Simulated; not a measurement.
# BiOCl (P4/nmm): the dielectric response by several routes, part 2 of 2

Aim: the electronic dielectric constant of BiOCl (P4/nmm) by perturbation theory, a sum over states and the RPA step of G0W0.

Linear response on LDA, plane waves, PAW. Known limits of the many-body steps: not at the basis limit; no spin-orbit coupling; coarse k mesh.

So far. Step 2 (Response to a homogeneous field): One over ε∞ averages 0.16, under the quarter of exact exchange in PBE0, which by this rule of thumb may open the gap too far. Step 3 (Independent-particle spectrum): The sum gives ε∞ = 7.29 and 6.23 without local fields.

### Step 3. Independent-particle spectrum (continued)

Level of this step: independent-particle optics on LDA, plane waves, PAW.

Independent particles, no local fields, Gaussian width 0.2 eV. The ε₁ by photon energy:

```
photon energy (eV)    xx=yy       zz
               0.0     7.25     6.20
               0.5     7.30     6.23
               1.0     7.45     6.35
               1.5     7.74     6.57
               2.0     8.21     6.93
               2.5     8.97     7.56
               3.0     10.3     8.78
               3.5     13.6     9.75
               4.0     17.0     11.5
               4.5     10.2     10.5
               5.0     7.72     6.20
               5.5   0.0188     2.50
               6.0   -0.183     3.55
               6.5    -3.66   -0.175
               7.0    -3.47   -0.455
               7.5    -2.48   -0.518
               8.0    -1.91   -0.459
               8.5    -1.28   -0.136
               9.0   -0.193     1.07
               9.5    0.537     1.98
              10.0    0.957     4.03
              10.5    0.880     3.62
              11.0    0.271  -0.0134
              11.5    0.194    -1.56
              12.0  -5.8e-4   -0.773
              12.5    0.158   -0.560
              13.0    0.165   -0.782
              13.5    0.306    -1.34
              14.0   0.0309    -1.07
              14.5   -0.304   -0.873
              15.0   -0.491   -0.717
              15.5   -0.750   -0.666
              16.0   -0.701   -0.508
              16.5   -0.456   -0.281
              17.0   -0.507   -0.171
              17.5   -0.486   -0.179
              18.0   -0.246   -0.255
              18.5   -0.152   -0.165
              19.0  -0.0941   0.0797
              19.5  -0.0955    0.230
              20.0   0.0141    0.222
              20.5   0.0643    0.134
              21.0    0.102    0.228
              21.5    0.176    0.336
              22.0    0.296    0.432
              22.5    0.333    0.491
              23.0    0.393    0.524
              23.5    0.453    0.594
              24.0    0.567    0.718
              24.5    0.645    0.831
              25.0    0.764    0.875
```

### Step 4. RPA screening from the G0W0 run

Now the one-shot GW correction: screening in the RPA, then the self-energy of the levels asked for.

This step: G0W0 on LDA, plane waves, PAW.

input.yaml reads:

```yaml
crystal:
  lattice:
    - [3.88551, 0.0, 0.0]
    - [0.0, 3.88551, 0.0]
    - [0.0, 0.0, 7.3489]
  atoms:
    - { symbol: Bi, position: [0.5, 0.0, 0.32904] }
    - { symbol: Bi, position: [0.0, 0.5, 0.67096] }
    - { symbol: Cl, position: [0.0, 0.5, 0.1472] }
    - { symbol: Cl, position: [0.5, 0.0, 0.8528] }
    - { symbol: O, position: [0.0, 0.0, 0.5] }
    - { symbol: O, position: [0.5, 0.5, 0.5] }
kpoints:
  mp_grid: { grid: [4, 4, 2] }
hamiltonian:
  xc: lda
scf:
  occupations: { method: fixed }
gw:
  n_empty_bands: 878
  ecut_chi: 230.0
  qp_bands: [v2, c2]
  qp_kpoints: band_edges
  screening: { model: contour_deformation }
```

The run is started by

```sh
$ dft run input.yaml --threads 3 --pin off --max-ram 64512MiB --backend cuda --events-out ev --progress --plain --runs-dir out --devices 1 --max-vram 24GiB  # rebuilt from the run's record
```

Numbers of over 12 decimals in the logs are rounded to 6 here.

Log:

```text
GPUs: using 1 of 1 available (devices: 1).
[...]
GPU FFT provider: cuFFT
GPU libraries: cuBLAS 13.8.2, cuFFT 12.4.0, cuSOLVER 12.3.4
Crystal: 6 atoms, lattice volume = 110.948 Å³
Basis set: ecut = 420 eV, 2177 PW (Γ)
Bands: 34, of which v1, the nominal top of the filled ones, is band 28 counted from 1 (27 counted from 0)
Symmetry: 16 space group operations
[...]
k-points: 12 of 32
[...]
1    30     10.4306    -9.5404    -4.0999   -14.2123  0.8142    11.0058    11.0027  root
[...]
11    27      6.9270   -26.1275     4.3090   -21.4107  0.7216     6.5166     6.5192  root
    11    28      6.9270   -26.1275     4.3090   -21.4107  0.7216     6.5166     6.5192  root
    11    29     12.0294   -12.2410    -4.0147   -16.8096  0.7901    12.5865    12.5833  root
    11    30     12.0294   -12.2410    -4.0147   -16.8096  0.7901    12.5865    12.5833  root
[key lines of the parts left out:]
SCF converged after 7 iterations
Free energy (F): -27373.159735 eV
Fermi energy:    7.520125 eV
```

The job ended after 30 s (1 × NVIDIA H100 80GB HBM3 (shared by 3 runs) with 3 threads of AMD EPYC 7R13 (Zen 3), shared host; peak memory 2.9 GiB; 55 s of CPU time).

Numbers from this step:

- bands summed: 906
- RPA ε∞ on this mesh (eigenvalues): 5.281, 6.602, 6.602
- plane waves in the screening matrix: 895
- G0W0 gap on the mesh: 3.799 eV
- k of the valence top: 0, 0.25, -0.5
- k of the conduction bottom: 0, 0, -0.5
- starting gap on the mesh: 2.570 eV
- least direct G0W0 gap on the computed points: 3.972 eV

The gap on the mesh goes from 2.57 eV to 3.80 eV, a correction of +1.23 eV, though a band edge has moved to another state.

Mean over the mesh in bins of 0.25 1/Å. Static inverse dielectric function, diagonal against length of q+G:

length of q+G (Å⁻¹), static inverse dielectric function, diagonal and a bar from the least value:
```
     0.53      0.230 
     0.76      0.286 ##
     0.97      0.343 ####
     1.27      0.427 ########
     1.51      0.492 ##########
     1.77      0.554 #############
     2.02      0.614 ###############
     2.24      0.659 #################
     2.50      0.710 ###################
     2.75      0.753 #####################
     3.00      0.787 ######################
     3.26      0.818 #######################
     3.51      0.844 ########################
     3.75      0.866 #########################
     4.00      0.885 ##########################
     4.25      0.901 ###########################
     4.50      0.916 ###########################
     4.76      0.928 ############################
     5.00      0.938 ############################
     5.25      0.947 ############################
     5.50      0.954 #############################
     5.75      0.961 #############################
     6.01      0.967 #############################
     6.25      0.972 #############################
     6.50      0.976 #############################
     6.75      0.979 ##############################
     7.00      0.983 ##############################
     7.25      0.986 ##############################
     7.49      0.988 ##############################
     7.70      0.990 ##############################
```

### Step 5. The values together

Times are wall times on 1 × NVIDIA H100 80GB HBM3 (shared by 3 runs) with 3 threads of AMD EPYC 7R13 (Zen 3), shared host, good to a factor of about two.

```
                                          method                            mesh  ε∞, low  middle  high  mean  time
perturbation theory (local fields and xc kernel)  6×6×4 (response on 144 points)     5.35    6.78  6.78  6.30  15 s
               sum over states (no local fields)                           6×6×4     6.23    7.29  7.29  6.94  23 s
           RPA with local fields, on the GW mesh                           4×4×2     5.28    6.60  6.60  6.16  30 s
```

### Step 6. Outcome

```
perturbation theory (local fields and xc kernel) : 5.35, 6.78, 6.78
sum over states (no local fields)                : 6.23, 7.29, 7.29
RPA with local fields, on the GW mesh            : 5.28, 6.60, 6.60
```

Mean Born effective charge: Bi1 4.79, Cl3 -1.88, O5 -2.92 e. The ε₂ (xx=yy) has its highest peak at 5.3 eV. The most distinct maxima of the loss function (xx=yy) lie at 9.0 and 21.4 eV, the highest at 21.4 eV. The sum without local fields gives 6.94 in the mean against 6.30 by perturbation theory; local fields lower ε∞ and the xc kernel gives part of it back, though the sum also carries the error of its own mesh. The RPA values on the 4×4×2 mesh average 0.98 times those of perturbation theory (means 6.16 and 6.30, which can hide unlike anisotropies). Without the xc kernel RPA should lie a little lower, and the mean does, by little. Ions are clamped, so the lattice part of the static constant is not in these numbers.

[Paths, hosts, dates, memory and timing lines, banners, echoed tables and standing remarks are left out of the program output.]

[Logs are printed without paths, hosts, clocks, repeated set-up lines and the standing remarks that a program may print on its own settings, such as how far it seeks lower states.]

[Runs of the session that timed out or met a known fault of the program may be left out.]

[Cells called generated may have been cut or substituted from an entry of the Crystallography Open Database or the Materials Project.]

[Hosts, paths, dates, database ids (printed as entryN), source tags and the programs' standing remarks are cut or masked in the printed files.]
